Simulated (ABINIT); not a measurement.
# CaS (Oldhamite): G0W0 in ABINIT against the screening cutoff in the self-energy

Aim: move the screening cutoff in the self-energy of a G0W0 run on CaS (Oldhamite) over a wide range.

Calculated with ABINIT 10.8.3; LDA and many-body steps on it, plane waves.

Most raw output is cut from this account.

The database entry behind the starting cell differs from later determinations by our own check (0.1 to 0.3 % short, probably kX units), so it need not match the best structure at ambient conditions.

## Step 1: Set-up

It takes space group Fm-3m (No. 225, cubic). The conventional cell has a = 5.686 Å, b = 5.686 Å, c = 5.686 Å, α = 90.00°, β = 90.00°, γ = 90.00°. Nearest to Ca lie 6 S at 2.84 Å. S has 6 Ca at 2.84 Å nearest. Farther neighbours and most contacts between anions are not listed.

The cell and positions come from the Crystallography Open Database and are kept as given unless a step says otherwise.

## Step 2: Screening, 4×4×4 mesh, 112 bands, screening to 176.9 eV

This step: ABINIT 10.8.3; RPA screening on LDA, plane waves, norm-conserving pseudopotentials.

The RPA dielectric matrix is built and inverted for each q.

File run.abi:

```
acell 3*1.0 Angstrom
rprim 
  -0.000000000000 2.843000000000 2.843000000000
  2.843000000000 -0.000000000000 2.843000000000
  2.843000000000 2.843000000000 -0.000000000000
ntypat 2
znucl 20 16
natom 2
typat 1 2
xred 
  0.000000000000 0.000000000000 0.000000000000
  0.500000000000 0.500000000000 0.500000000000
pp_dirpath "pseudos"
pseudos "Ca.upf, S.upf"
ecut 30
ngkpt 4 4 4
nshiftk 1
shiftk 0 0 0
kptopt 1
chksymbreak 0
istwfk *1
occopt 1
irdwfk 1
optdriver 3
nband 112
ecuteps 6.5
inclvkb 2
awtr 1
symchi 1
indata_prefix "in"
outdata_prefix "out"
tmpdata_prefix "tmp"
```

The run is started by

```bash
OMP_NUM_THREADS=1 mpirun -n 4 abinit run.abi > log
```

It took 66 s on 4 MPI ranks of Arm Neoverse N1, shared host; peak memory 0.69 GiB; 4.1 min of CPU time.

Numbers from this step:

| Quantity | Value |
| --- | --- |
| ε∞ with local fields, on this mesh, along the program's q direction | 5.443 |
| the same without local fields | 6.344 |
| plasma frequency | 21.91 eV |
| plane waves in the screening matrix | 259 |

Local fields lower ε∞ by 14 %. On a Γ-centred mesh this coarse the value itself is usually too large, while a short band sum pulls it down.

## Step 3: 0.7 Ha

This step: G0W0 on LDA, plane waves, norm-conserving pseudopotentials.

Edit run.abi of step 2 so:

```diff
@@ -23,8 +23,17 @@
 irdwfk 1
-optdriver 3
+optdriver 4
 nband 112
-ecuteps 6.5
-inclvkb 2
-awtr 1
-symchi 1
+gwcalctyp 0
+ecutsigx 30
+symsigma 1
+nkptgw 2
+kptgw 
+  0.0000000000 0.0000000000 0.0000000000
+  0.5000000000 0.5000000000 0.0000000000
+bdgw 
+  6 12
+  7 10
+ecuteps 0.7
+irdscr 1
+ppmodel 1
 indata_prefix "in"
```

It took 5.1 s on 4 MPI ranks; peak memory 0.42 GiB.

Numbers from this step:

```yaml
g0w0_gap_on_the_points_computed: 3.888 eV
starting_gap_on_the_mesh: 2.141 eV
k_of_the_valence_top: 0, 0, 0
k_of_the_conduction_bottom: 0.5, 0.5, 0
z_at_the_valence_top: 0.807
z_at_the_conduction_bottom: 0.823
least_direct_g0w0_gap_on_the_computed_points: 4.826 eV
```

## Step 4: 1.3 Ha

Edit run.abi of step 3 so:

```diff
@@ -35,3 +35,3 @@
   7 10
-ecuteps 0.7
+ecuteps 1.3
 irdscr 1
```

Wall time 5.1 s (4 MPI ranks); peak memory 0.43 GiB; 19 s of CPU time.

This step gave:

```
G0W0 gap on the points computed              : 3.888 eV
starting gap on the mesh                     : 2.141 eV
k of the valence top                         : 0, 0, 0
k of the conduction bottom                   : 0.5, 0.5, 0
Z at the valence top                         : 0.807
Z at the conduction bottom                   : 0.823
least direct G0W0 gap on the computed points : 4.826 eV
```

## Step 5: 2.3 Ha

The self-energy is evaluated for the states that the input lists, and the levels follow from it, in one-shot runs by the linearised quasiparticle equation.

Edit run.abi of step 4 so:

```diff
@@ -35,3 +35,3 @@
   7 10
-ecuteps 1.3
+ecuteps 2.3
 irdscr 1
```

The job ended after 5.9 s (4 MPI ranks; peak memory 0.42 GiB).

Numbers from this step:

```
G0W0 gap on the points computed              : 4.000 eV
starting gap on the mesh                     : 2.141 eV
k of the valence top                         : 0, 0, 0
k of the conduction bottom                   : 0.5, 0.5, 0
least direct G0W0 gap on the computed points : 4.899 eV
```

The gap on the mesh goes from 2.14 eV to 4.00 eV, a correction of +1.86 eV.

## Step 6: 3.2 Ha

Edit run.abi of step 5 so:

```diff
@@ -35,3 +35,3 @@
   7 10
-ecuteps 2.3
+ecuteps 3.2
 irdscr 1
```

The job ended after 6.4 s (4 MPI ranks; peak memory 0.58 GiB; 24 s of CPU time).

Numbers from this step:

```
G0W0 gap on the points computed              : 4.026 eV
starting gap on the mesh                     : 2.141 eV
k of the valence top                         : 0, 0, 0
k of the conduction bottom                   : 0.5, 0.5, 0
least direct G0W0 gap on the computed points : 4.923 eV
```

Against the run before, the gap moves by +0.026 eV.

## Step 7: 4.9 Ha

Edit run.abi of step 6 so:

```diff
@@ -35,3 +35,3 @@
   7 10
-ecuteps 3.2
+ecuteps 4.9
 irdscr 1
```

Elapsed: 12 s, on 4 MPI ranks; peak memory 0.63 GiB; 47 s of CPU time.

Numbers from this step:

* G0W0 gap on the points computed: 4.204 eV
* starting gap on the mesh: 2.141 eV
* k of the valence top: 0, 0, 0
* k of the conduction bottom: 0.5, 0.5, 0
* least direct G0W0 gap on the computed points: 5.084 eV

Against the run before, the gap moves by +0.178 eV.

## Step 8: 6.5 Ha

Edit run.abi of step 7 so:

```diff
@@ -35,3 +35,3 @@
   7 10
-ecuteps 4.9
+ecuteps 6.5
 irdscr 1
```

The job ended after 22 s (4 MPI ranks; peak memory 0.78 GiB; 86 s of CPU time).

This step gave:

```yaml
g0w0_gap_on_the_points_computed: 4.230 eV
starting_gap_on_the_mesh: 2.141 eV
k_of_the_valence_top: 0, 0, 0
k_of_the_conduction_bottom: 0.5, 0.5, 0
least_direct_g0w0_gap_on_the_computed_points: 5.108 eV
```

Against the run before, the gap moves by +0.026 eV.

## Step 9: The runs together

Times are wall times on 4 MPI ranks of Arm Neoverse N1, shared host, good to a factor of about two. A run's time includes the screening step that it read.

```tsv
run	mesh	bands	screening cutoff (eV)	DFT gap (eV)	gap on the mesh (eV)	direct (eV)	ε∞ used	time
0.7 Ha	4×4×4	112	19	2.141	3.888	4.826	5.44	71 s
1.3 Ha	4×4×4	112	35.4	2.141	3.888	4.826	5.44	71 s
2.3 Ha	4×4×4	112	62.6	2.141	4.000	4.899	5.44	72 s
3.2 Ha	4×4×4	112	87.1	2.141	4.026	4.923	5.44	72 s
4.9 Ha	4×4×4	112	133.3	2.141	4.204	5.084	5.44	78 s
6.5 Ha	4×4×4	112	176.9	2.141	4.230	5.108	5.44	88 s
```

## Step 10: Summary of results

```json
{"0.7 Ha": "3.888 eV", "1.3 Ha": "3.888 eV", "2.3 Ha": "4.000 eV", "3.2 Ha": "4.026 eV", "4.9 Ha": "4.204 eV", "6.5 Ha": "4.230 eV", "known limits": "not at the basis limit; coarse k mesh"}
```

The setting moved: screening cutoff in the self-energy. From 0.7 Ha to 6.5 Ha the gap moves by +0.34 eV. The last step still moves it by +0.026 eV. Bands and screening cutoff are coupled, so a series along one setting does not show full convergence. Bands and cutoff are finite, so the gap is not at the basis limit. The miss can reach some tenths of an eV and take either sign; the mesh is an error of its own. In the G0W0 runs levels were corrected at 2 k points alone, so a gap called «on the mesh» is the least over those, and an edge elsewhere would be missed. The 4×4×4 mesh is coarse for this cell, which bears on the long-range parts of exchange and screening.

[Paths, hosts, dates, memory and timing lines, banners, echoed tables and standing remarks are left out of the program output.]

[Logs are printed without paths, hosts, clocks, repeated set-up lines and the standing remarks that a program may print on its own settings, such as how far it seeks lower states.]

[Runs of the session that timed out or met a known fault of the program may be left out.]

[Hosts, paths, dates, database ids (printed as entryN), source tags and the programs' standing remarks are cut or masked in the printed files.]

[G0W0 gaps are taken among the corrected bands and points alone; a level outside them can change the order at an edge.]

[Where the unnamed code stands beside ABINIT at settings called matched, ABINIT's density can come from a denser mesh and the files from another edition; pairs whose starting gaps differed by over 0.03 eV were left out, so agreement reads better than it is.]
